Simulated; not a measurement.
# Magnetic state of hypothetical TlNiI3 from several starts, part 2 of 2

Wanted: the moments of hypothetical TlNiI3 and the energy of each order that was tried.

Plane-wave spin-polarised DFT; first run at r²SCAN with U = 1.8 eV on Ni d; each input names its own settings.

So far, largest site moment (μB): step 4 (order 1, typed as ferro +) 1.64.

In doubt: couplings from runs with rigid moments are approximate, which bears on exchange couplings and what follows from them.

### 5. Start 2: antiferro q=(0,0,1/2) +−

Level of this step: r²SCAN with U = 1.8 eV on Ni d; plane-wave spin-polarised DFT, collinear, default PAW files, self-consistent single point.

Wavevectors q are in fractions of the reciprocal vectors of the first cell as typed.

Opposed moments come next; the k mesh has the same density, so that energies compare.

The shells start from the occupation matrices of the lowest run so far, in the hope that the orders share one orbital state.

The cell is doubled to 10 atoms to hold this order.

File input.yaml:

```yaml
crystal:
  lattice:
    - [5.56831561, 0.0, 0.0]
    - [0.0, 5.56831561, 0.0]
    - [0.0, 0.0, 11.13663122]
  atoms:
    - { symbol: Ni, position: [0.5, 0.5, 0.25], spin: 2.0 }
    - { symbol: Ni, position: [0.5, 0.5, 0.75], spin: -2.0 }
    - { symbol: Tl, position: [0.0, 0.0, 0.0] }
    - { symbol: Tl, position: [0.0, 0.0, 0.5] }
    - { symbol: I, position: [0.0, 0.5, 0.25] }
    - { symbol: I, position: [0.0, 0.5, 0.75] }
    - { symbol: I, position: [0.5, 0.5, 0.0] }
    - { symbol: I, position: [0.5, 0.5, 0.5] }
    - { symbol: I, position: [0.5, 0.0, 0.25] }
    - { symbol: I, position: [0.5, 0.0, 0.75] }
magnetization:
  spin_polarized: true
kpoints:
  mp_grid: { grid: [4, 4, 2] }
hamiltonian:
  xc: r2scan
  hubbard:
    occupation_matrices:
      a0_more:
        matrix:
          - [0.9962, 0.0, 0.0, 0.0, 0.0]
          - [0.0, 0.998, 0.0, 0.0, 0.0]
          - [0.0, 0.0, 0.998, 0.0, 0.0]
          - [0.0, 0.0, 0.0, 0.9962, 0.0]
          - [0.0, 0.0, 0.0, 0.0, 0.998]
      a0_less:
        matrix:
          - [0.2122, 0.0, 0.0, 0.0, 0.0]
          - [0.0, 0.997, 0.0, 0.0, 0.0]
          - [0.0, 0.0, 0.997, 0.0, 0.0]
          - [0.0, 0.0, 0.0, 0.2122, 0.0]
          - [0.0, 0.0, 0.0, 0.0, 0.997]
    sites:
      - { site: 0, l: d, u_eff: 1.8, starting_ns: [{ spin: up, occupation_matrix: a0_more }, { spin: down, occupation_matrix: a0_less }] }
      - { site: 1, l: d, u_eff: 1.8, starting_ns: [{ spin: up, occupation_matrix: a0_less }, { spin: down, occupation_matrix: a0_more }] }
scf:
  occupations: { method: fermi_dirac, width: 0.02 }
  lower_state_search: "off"
checkpoint:
  write: ground.run
  compress: false
  write_wavefunctions: false
  write_every: 100000
```

Run with:

```console
$ dft run input.yaml --threads 2 --pin off --max-ram 5120MiB --backend cpu --events-out ev --progress --plain --runs-dir out
```

Numbers of over 12 decimals in the logs are rounded to 6 here.

What it wrote:

```text
[...]
Crystal: 10 atoms, lattice volume = 345.304 Å³
Basis set: ecut = 500 eV, 8741 PW (Γ), exchange–correlation on 180×180×360 points (64 copies of the dense FFT grid, shifted against one another)
Bands: 101, of which v1, the nominal top of the filled ones, is band 82 counted from 1 (81 counted from 0)
Symmetry: 16 space group operations
[...]
k-points: 12 of 32
[...]
Starting moments: Σ|m| = 4 μB on 2 of 10 sites
Starting magnetic order: antiferromagnet; a translation exchanges its spin sublattices: spin-degenerate at every k-point
[...]
SCF iter   1: F=-79737.894189 eV  HF=-79782.319379 eV  |F-HF|=4.44e1  |Δ(HF+E_count)|=         —  Δρ=8.42e-2 (↑8.42e-2 ↓8.42e-2)  dr2=5.23e1  dr2_τ=1.50e-1  dr2_m=9.82e0  M=0.000 μB ∫|m|=1.210 μB  β_m=0.30  ethr=3.10e-3  ⟨swp⟩=6.4  Hψ=4682  notcnv=0  defer=62
[...]
SCF iter  17: F=-79778.624168 eV  HF=-79778.624168 eV  |F-HF|=1.59e-8  |Δ(HF+E_count)|=   6.56e-8  Δρ=2.24e-6 (↑2.24e-6 ↓2.24e-6)  dr2=4.11e-8  dr2_τ=1.37e-10  dr2_m=2.81e-9  M=0.000 μB ∫|m|=3.747 μB  ethr=6.10e-11  ⟨swp⟩=3.0  Hψ=2403  notcnv=0
SCF 1 converged in 17 iterations: F = -79778.624168 eV  dr2 = 4.11e-8
[...]
SCF converged after 17 iterations
Magnetization: 0.0000 μB (82.0000 up, 82.0000 down)
Absolute magnetization: 3.7388 μB (∫|ρ↑−ρ↓|, with the PAW one-centre terms)
[...]
Per-site moments (μB) at R_I (Å): [(1.549743, 1.148465), (-1.549743, 1.148465), (-2.585392341340577e-16, 1.624175), (2.584572171634112e-16, 1.624175), (0.057114, 1.148465), (-0.057114, 1.148465), (-8.489839760198451e-16, 1.148465), (6.719265876792244e-16, 1.148465), (0.057114, 1.148465), (-0.057114, 1.148465)]
Free energy (F): -79778.624168 eV
[...]
Internal energy: -79778.624092 eV  (E = F + TS)
E sigma→0 (E₀):  -79778.624130 eV
Entropy (-TS):   -0.000076 eV (-0.008 meV/atom)
Fermi energy:    6.293792 eV
[...]
--- Specified on-site occupations, and those of the state reported ---
  electrons in the specified blocks: 16.8036 specified, 16.8931 found
  site 0 (l=d) ↓: largest change of an orbital's occupation 0.0699; electrons 3.4154 specified, 3.4649 found; spectral distance 0.0724
  site 1 (l=d) ↑: largest change of an orbital's occupation 0.0699; electrons 3.4154 specified, 3.4649 found; spectral distance 0.0724
[...]
Occupation matrices written to <dir>
```

Elapsed: 54 s, on 2 threads of Arm Neoverse V2, shared host; peak memory 2.1 GiB.

Site moment by atom:

```csv
atom,site moment (μB)
Ni1,1.55
Ni2,-1.55
Tl3,0.00
Tl4,0.00
I5,0.06
I6,-0.06
I7,0.00
I8,0.00
I9,0.06
I10,-0.06
```

The run ends antiferromagnetic, with moments up to 1.55 μB, 19.8 meV an atom below the first run in free energy.

### 6. Order 3, typed as antiferro q=(1/2,1/2,1/2) +−

A self-consistent run from these starting moments shows which magnetic state they lead to.

To compare like with like, the orbital state of the lowest run so far is carried over.

This order needs a doubled cell of 10 atoms.

This run holds the same structure in another cell (a 5.568 → 11.137 Å, b 5.568 → 7.875 Å, c 11.137 → 7.875 Å, α 90.0 → 60.0°, β 90.0 → 45.0°, γ 90.0 → 45.0°).

File input.yaml:

```yaml
crystal:
  lattice:
    - [11.13663122, 0.0, 0.0]
    - [5.56831561, 5.56831561, 0.0]
    - [5.56831561, 0.0, 5.56831561]
  atoms:
    - { symbol: Ni, position: [0.75, 0.5, 0.5], spin: 2.0 }
    - { symbol: Ni, position: [0.25, 0.5, 0.5], spin: -2.0 }
    - { symbol: Tl, position: [0.0, 0.0, 0.0] }
    - { symbol: Tl, position: [0.5, 0.0, 0.0] }
    - { symbol: I, position: [0.5, 0.5, 0.5] }
    - { symbol: I, position: [0.0, 0.5, 0.5] }
    - { symbol: I, position: [0.0, 0.5, 0.0] }
    - { symbol: I, position: [0.5, 0.5, 0.0] }
    - { symbol: I, position: [0.0, 0.0, 0.5] }
    - { symbol: I, position: [0.5, 0.0, 0.5] }
magnetization:
  spin_polarized: true
kpoints:
  mp_grid: { grid: [2, 4, 4] }
hamiltonian:
  xc: r2scan
  hubbard:
    occupation_matrices:
      a0_more:
        matrix:
          - [0.9918, 0.0, 0.0, 0.0, 0.0]
          - [0.0, 0.998, 0.0, 0.0, 0.0]
          - [0.0, 0.0, 0.998, 0.0, 0.0]
          - [0.0, 0.0, 0.0, 0.9954, 0.0]
          - [0.0, 0.0, 0.0, 0.0, 0.998]
      a0_less:
        matrix:
          - [0.2821, 0.0, 0.0, 0.0, 0.0]
          - [0.0, 0.9964, 0.0, 0.0, 0.0]
          - [0.0, 0.0, 0.9964, 0.0, 0.0]
          - [0.0, 0.0, 0.0, 0.1933, 0.0]
          - [0.0, 0.0, 0.0, 0.0, 0.9967]
    sites:
      - { site: 0, l: d, u_eff: 1.8, starting_ns: [{ spin: up, occupation_matrix: a0_more }, { spin: down, occupation_matrix: a0_less }] }
      - { site: 1, l: d, u_eff: 1.8, starting_ns: [{ spin: up, occupation_matrix: a0_less }, { spin: down, occupation_matrix: a0_more }] }
scf:
  occupations: { method: fermi_dirac, width: 0.02 }
  lower_state_search: "off"
checkpoint:
  write: ground.run
  compress: false
  write_wavefunctions: false
  write_every: 100000
```

What it wrote:

```text
Warning: crystal.symmetry: narrowed to the stabiliser of the occupation matrices — unitary ops 48 → 16, anti-unitary 48 → 16; lowered by the specified shells (site 0, l: d), (site 1, l: d); largest admitted image defect 8.9e-16, smallest excluded 6.7e-2 — at a splitting's scale: the group the occupation matrices' own texture admits
[...]
Crystal: 10 atoms, lattice volume = 345.304 Å³
[...]
Free energy (F): -79778.867445 eV
[...]
Internal energy: -79778.867444 eV  (E = F + TS)
E sigma→0 (E₀):  -79778.867445 eV
Entropy (-TS):   -0.000001 eV (-0.000 meV/atom)
Fermi energy:    6.361979 eV
[...]
--- Specified on-site occupations, and those of the state reported ---
  electrons in the specified blocks: 16.8922 specified, 17.0059 found
[...]
Occupation matrices written to <dir>
[key lines of the parts left out:]
SCF converged after 15 iterations
Magnetization: 0.0000 μB (82.0000 up, 82.0000 down)
```

Run time: 71 s. Hardware: 2 threads; peak memory 2.5 GiB.

Site moment by atom:

```
atom  site moment (μB)
 Ni1              1.43
 Ni2             -1.43
 Tl3              0.00
 Tl4              0.00
  I5              0.00
  I6              0.00
  I7              0.00
  I8              0.00
  I9              0.00
 I10              0.00
```

The run ends antiferromagnetic, with moments up to 1.43 μB, 44.2 meV an atom below the first run in free energy.

### 7. Run 4 (antiferro q=(0,1/2,1/2) +−)

A self-consistent run from these starting moments shows which magnetic state they lead to.

The shells start from the occupation matrices of the lowest run so far, in the hope that the orders share one orbital state.

The cell is doubled to 10 atoms to hold this order.

This run holds the same structure in another cell (a 11.137 → 5.568 Å, b 7.875 → 11.137 Å, α 60.0 → 45.0°, β 45.0 → 90.0°, γ 45.0 → 90.0°).

File input.yaml:

```yaml
crystal:
  lattice:
    - [5.56831561, 0.0, 0.0]
    - [0.0, 11.13663122, 0.0]
    - [0.0, 5.56831561, 5.56831561]
  atoms:
    - { symbol: Ni, position: [0.5, 0.0, 0.5], spin: 2.0 }
    - { symbol: Ni, position: [0.5, 0.5, 0.5], spin: -2.0 }
    - { symbol: Tl, position: [0.0, 0.0, 0.0] }
    - { symbol: Tl, position: [0.0, 0.5, 0.0] }
    - { symbol: I, position: [0.0, 0.0, 0.5] }
    - { symbol: I, position: [0.0, 0.5, 0.5] }
    - { symbol: I, position: [0.5, 0.25, 0.0] }
    - { symbol: I, position: [0.5, 0.75, 0.0] }
    - { symbol: I, position: [0.5, 0.75, 0.5] }
    - { symbol: I, position: [0.5, 0.25, 0.5] }
magnetization:
  spin_polarized: true
kpoints:
  mp_grid: { grid: [4, 2, 4] }
hamiltonian:
  xc: r2scan
  hubbard:
    occupation_matrices:
      a0_more:
        matrix:
          - [0.9907, 0.0, 0.0, 0.0, 0.0]
          - [0.0, 0.9979, 0.0, 0.0, 0.0]
          - [0.0, 0.0, 0.9979, 0.0, 0.0]
          - [0.0, 0.0, 0.0, 0.9907, 0.0]
          - [0.0, 0.0, 0.0, 0.0, 0.9979]
      a0_less:
        matrix:
          - [0.2702, 0.0, 0.0, 0.0, 0.0]
          - [0.0, 0.9958, 0.0, 0.0, 0.0]
          - [0.0, 0.0, 0.9958, 0.0, 0.0]
          - [0.0, 0.0, 0.0, 0.2702, 0.0]
          - [0.0, 0.0, 0.0, 0.0, 0.9958]
    sites:
      - { site: 0, l: d, u_eff: 1.8, starting_ns: [{ spin: up, occupation_matrix: a0_more }, { spin: down, occupation_matrix: a0_less }] }
      - { site: 1, l: d, u_eff: 1.8, starting_ns: [{ spin: up, occupation_matrix: a0_less }, { spin: down, occupation_matrix: a0_more }] }
scf:
  occupations: { method: fermi_dirac, width: 0.02 }
  lower_state_search: "off"
checkpoint:
  write: ground.run
  compress: false
  write_wavefunctions: false
  write_every: 100000
```

What it wrote:

```text
[...]
Crystal: 10 atoms, lattice volume = 345.304 Å³
Basis set: ecut = 500 eV, 8773 PW (Γ), exchange–correlation on 180×360×240 points (64 copies of the dense FFT grid, shifted against one another)
Bands: 101, of which v1, the nominal top of the filled ones, is band 82 counted from 1 (81 counted from 0)
Symmetry: 16 space group operations
[...]
k-points: 12 of 32
[...]
Free energy (F): -79778.773090 eV
[...]
Internal energy: -79778.773077 eV  (E = F + TS)
E sigma→0 (E₀):  -79778.773083 eV
Entropy (-TS):   -0.000014 eV (-0.001 meV/atom)
Fermi energy:    6.314115 eV
[...]
--- Specified on-site occupations, and those of the state reported ---
  electrons in the specified blocks: 17.0058 specified, 16.9621 found
[...]
Occupation matrices written to <dir>
[key lines of the parts left out:]
SCF converged after 15 iterations
Magnetization: 0.0000 μB (82.0000 up, 82.0000 down)
```

Wall time 65 s (2 threads); peak memory 2.3 GiB; 2.1 min of CPU time.

The run ends antiferromagnetic, with moments up to 1.48 μB, 34.7 meV an atom below the first run in free energy.

### 8. Order 5, typed as antiferro q=(0,0,1/2) +−

An open shell under U can end in several orbital states, so this order is run again from the occupation matrices of the lowest run so far.

input.yaml, the sections that differ from step 7:

```yaml
crystal:
  lattice:
    - [5.56831561, 0.0, 0.0]
    - [0.0, 5.56831561, 0.0]
    - [0.0, 0.0, 11.13663122]
  atoms:
    - { symbol: Ni, position: [0.5, 0.5, 0.25], spin: 2.0 }
    - { symbol: Ni, position: [0.5, 0.5, 0.75], spin: -2.0 }
    - { symbol: Tl, position: [0.0, 0.0, 0.0] }
    - { symbol: Tl, position: [0.0, 0.0, 0.5] }
    - { symbol: I, position: [0.0, 0.5, 0.25] }
    - { symbol: I, position: [0.0, 0.5, 0.75] }
    - { symbol: I, position: [0.5, 0.5, 0.0] }
    - { symbol: I, position: [0.5, 0.5, 0.5] }
    - { symbol: I, position: [0.5, 0.0, 0.25] }
    - { symbol: I, position: [0.5, 0.0, 0.75] }
kpoints:
  mp_grid: { grid: [4, 4, 2] }
# magnetization, hamiltonian, scf, checkpoint: as in step 7
```

What it wrote:

```text
[...]
Crystal: 10 atoms, lattice volume = 345.304 Å³
Basis set: ecut = 500 eV, 8741 PW (Γ), exchange–correlation on 180×180×360 points (64 copies of the dense FFT grid, shifted against one another)
Bands: 101, of which v1, the nominal top of the filled ones, is band 82 counted from 1 (81 counted from 0)
Symmetry: 16 space group operations
[...]
k-points: 12 of 32
[...]
Free energy (F): -79778.624168 eV
[...]
Internal energy: -79778.624092 eV  (E = F + TS)
E sigma→0 (E₀):  -79778.624130 eV
Entropy (-TS):   -0.000076 eV (-0.008 meV/atom)
Fermi energy:    6.293800 eV
[...]
--- Specified on-site occupations, and those of the state reported ---
  electrons in the specified blocks: 17.0058 specified, 16.8931 found
[...]
Occupation matrices written to <dir>
[key lines of the parts left out:]
SCF converged after 17 iterations
Magnetization: 0.0000 μB (82.0000 up, 82.0000 down)
```

Wall time 54 s (2 threads); peak memory 2.1 GiB; 1.7 min of CPU time.

The run ends antiferromagnetic, with moments up to 1.55 μB, 19.8 meV an atom below the first run in free energy.

It ends on the same state as the earlier run of this order.

### 9. Run 6 (ferro +)

The same order again, its shells started from the orbital state of the lowest run.

File input.yaml:

```yaml
crystal:
  lattice:
    - [5.56831561, 0.0, 0.0]
    - [0.0, 5.56831561, 0.0]
    - [0.0, 0.0, 5.56831561]
  atoms:
    - { symbol: Ni, position: [0.5, 0.5, 0.5], spin: 2.0 }
    - { symbol: Tl, position: [0.0, 0.0, 0.0] }
    - { symbol: I, position: [0.0, 0.5, 0.5] }
    - { symbol: I, position: [0.5, 0.5, 0.0] }
    - { symbol: I, position: [0.5, 0.0, 0.5] }
magnetization:
  spin_polarized: true
kpoints:
  mp_grid: { grid: [4, 4, 4] }
hamiltonian:
  xc: r2scan
  hubbard:
    occupation_matrices:
      a0_more:
        matrix:
          - [0.9907, 0.0, 0.0, 0.0, 0.0]
          - [0.0, 0.9979, 0.0, 0.0, 0.0]
          - [0.0, 0.0, 0.9979, 0.0, 0.0]
          - [0.0, 0.0, 0.0, 0.9907, 0.0]
          - [0.0, 0.0, 0.0, 0.0, 0.9979]
      a0_less:
        matrix:
          - [0.2702, 0.0, 0.0, 0.0, 0.0]
          - [0.0, 0.9958, 0.0, 0.0, 0.0]
          - [0.0, 0.0, 0.9958, 0.0, 0.0]
          - [0.0, 0.0, 0.0, 0.2702, 0.0]
          - [0.0, 0.0, 0.0, 0.0, 0.9958]
    sites:
      - { site: 0, l: d, u_eff: 1.8, starting_ns: [{ spin: up, occupation_matrix: a0_more }, { spin: down, occupation_matrix: a0_less }] }
scf:
  occupations: { method: fermi_dirac, width: 0.02 }
  lower_state_search: "off"
checkpoint:
  write: ground.run
  compress: false
  write_wavefunctions: false
  write_every: 100000
```

What it wrote:

```text
[...]
Crystal: 5 atoms, lattice volume = 172.652 Å³
Basis set: ecut = 500 eV, 4385 PW (Γ), exchange–correlation on 180×180×180 points (64 copies of the dense FFT grid, shifted against one another)
Bands: 51, of which v1, the nominal top of the filled ones, is band 41 counted from 1 (40 counted from 0)
Symmetry: 48 space group operations
[...]
k-points: 10 of 64
[...]
Free energy (F): -39889.212869 eV
[...]
Internal energy: -39889.212581 eV  (E = F + TS)
E sigma→0 (E₀):  -39889.212725 eV
Entropy (-TS):   -0.000288 eV (-0.058 meV/atom)
Fermi energy:    6.278158 eV
[...]
--- Specified on-site occupations, and those of the state reported ---
  electrons in the specified blocks: 8.5029 specified, 8.4029 found
[...]
Occupation matrices written to <dir>
[key lines of the parts left out:]
SCF converged after 24 iterations
Magnetization: 1.9999 μB (42.0000 up, 40.0000 down)
```

Run time: 28 s. Hardware: 2 threads; peak memory 0.97 GiB.

The run ends ferromagnetic, with moments up to 1.64 μB.

It ends on the same state as the earlier run of this order.

### 10. The states side by side

Lowest of the starts tried; no proof of the ground state. Ranking, by row:

```csv
typed order,final state,order kept,energy over the lowest (meV an atom),energy (meV a magnetic atom),largest moment (μB),net moment (μB a cell),atoms
"antiferro q=(1/2,1/2,1/2) +-",antiferromagnetic,yes,0,0,1.433,0,10
"antiferro q=(0,1/2,1/2) +-",antiferromagnetic,yes,9.436,47.18,1.479,0,10
"antiferro q=(0,0,1/2) +-",antiferromagnetic,yes,24.33,121.6,1.55,0,10
ferro +,ferromagnetic,yes,44.17,220.9,1.637,2,5
```

### 11. Against a Heisenberg model

Couplings from a run on the lowest state (rigid moments), for some of the shells:

```csv
pair,distance (Å),mean J (meV),range within the shell (meV)
Ni–Ni,5.57,-12.1,0
Ni–Ni,7.87,-0.309,0
```

With E = −Σ J e·e over ordered pairs, summed pair by pair out to 9.64 Å, the orders cost (meV a magnetic atom):

```
                 typed order  self-consistent  from the couplings
antiferro q=(1/2,1/2,1/2) +-              0.0                 0.0
  antiferro q=(0,1/2,1/2) +-             47.2                43.4
    antiferro q=(0,0,1/2) +-            121.6                91.6
                     ferro +            220.9               144.9
```

### 12. Summary of results

* lowest state found: antiferromagnetic (typed antiferro q=(1/2,1/2,1/2) +−)
* largest site moment in that state: 1.43 μB
* net moment a cell in that state: 0 μB
* next state: antiferromagnetic, 47.2 meV a magnetic atom higher

Of the runs that finished, the antiferromagnetic state from the start «antiferro q=(1/2,1/2,1/2) +−» lies lowest, with moments up to 1.43 μB, 47 meV a magnetic atom below the next, another antiferromagnetic state. The couplings rank the orders as the self-consistent runs do; the largest miss is 76.0 meV, on an order at 221 meV. Over both relaxations the volume changed by +1.7 %. The shortest Ni–Ni distance went from 5.54 to 5.57 Å.

What this leaves open: Only the starts of this study were tried; further patterns, canted and longer-period orders are not in the ranking. The program's own search for lower states was off in the run that this rests on. The compound is invented; its stability against other structures was not tested.

[Logs and program files are shortened in this print: banners, set-up blocks, solver, clock and traceback lines can be left out without a mark of their own.]

[Logs are printed without paths, hosts, clocks, repeated set-up lines and the standing remarks that a program may print on its own settings, such as how far it seeks lower states.]

[Hosts, paths, dates, database ids (printed as entryN), source tags and the programs' standing remarks are cut or masked in the printed files.]

[Where a cell is said to come from a database of computed structures, the database is the Materials Project.]
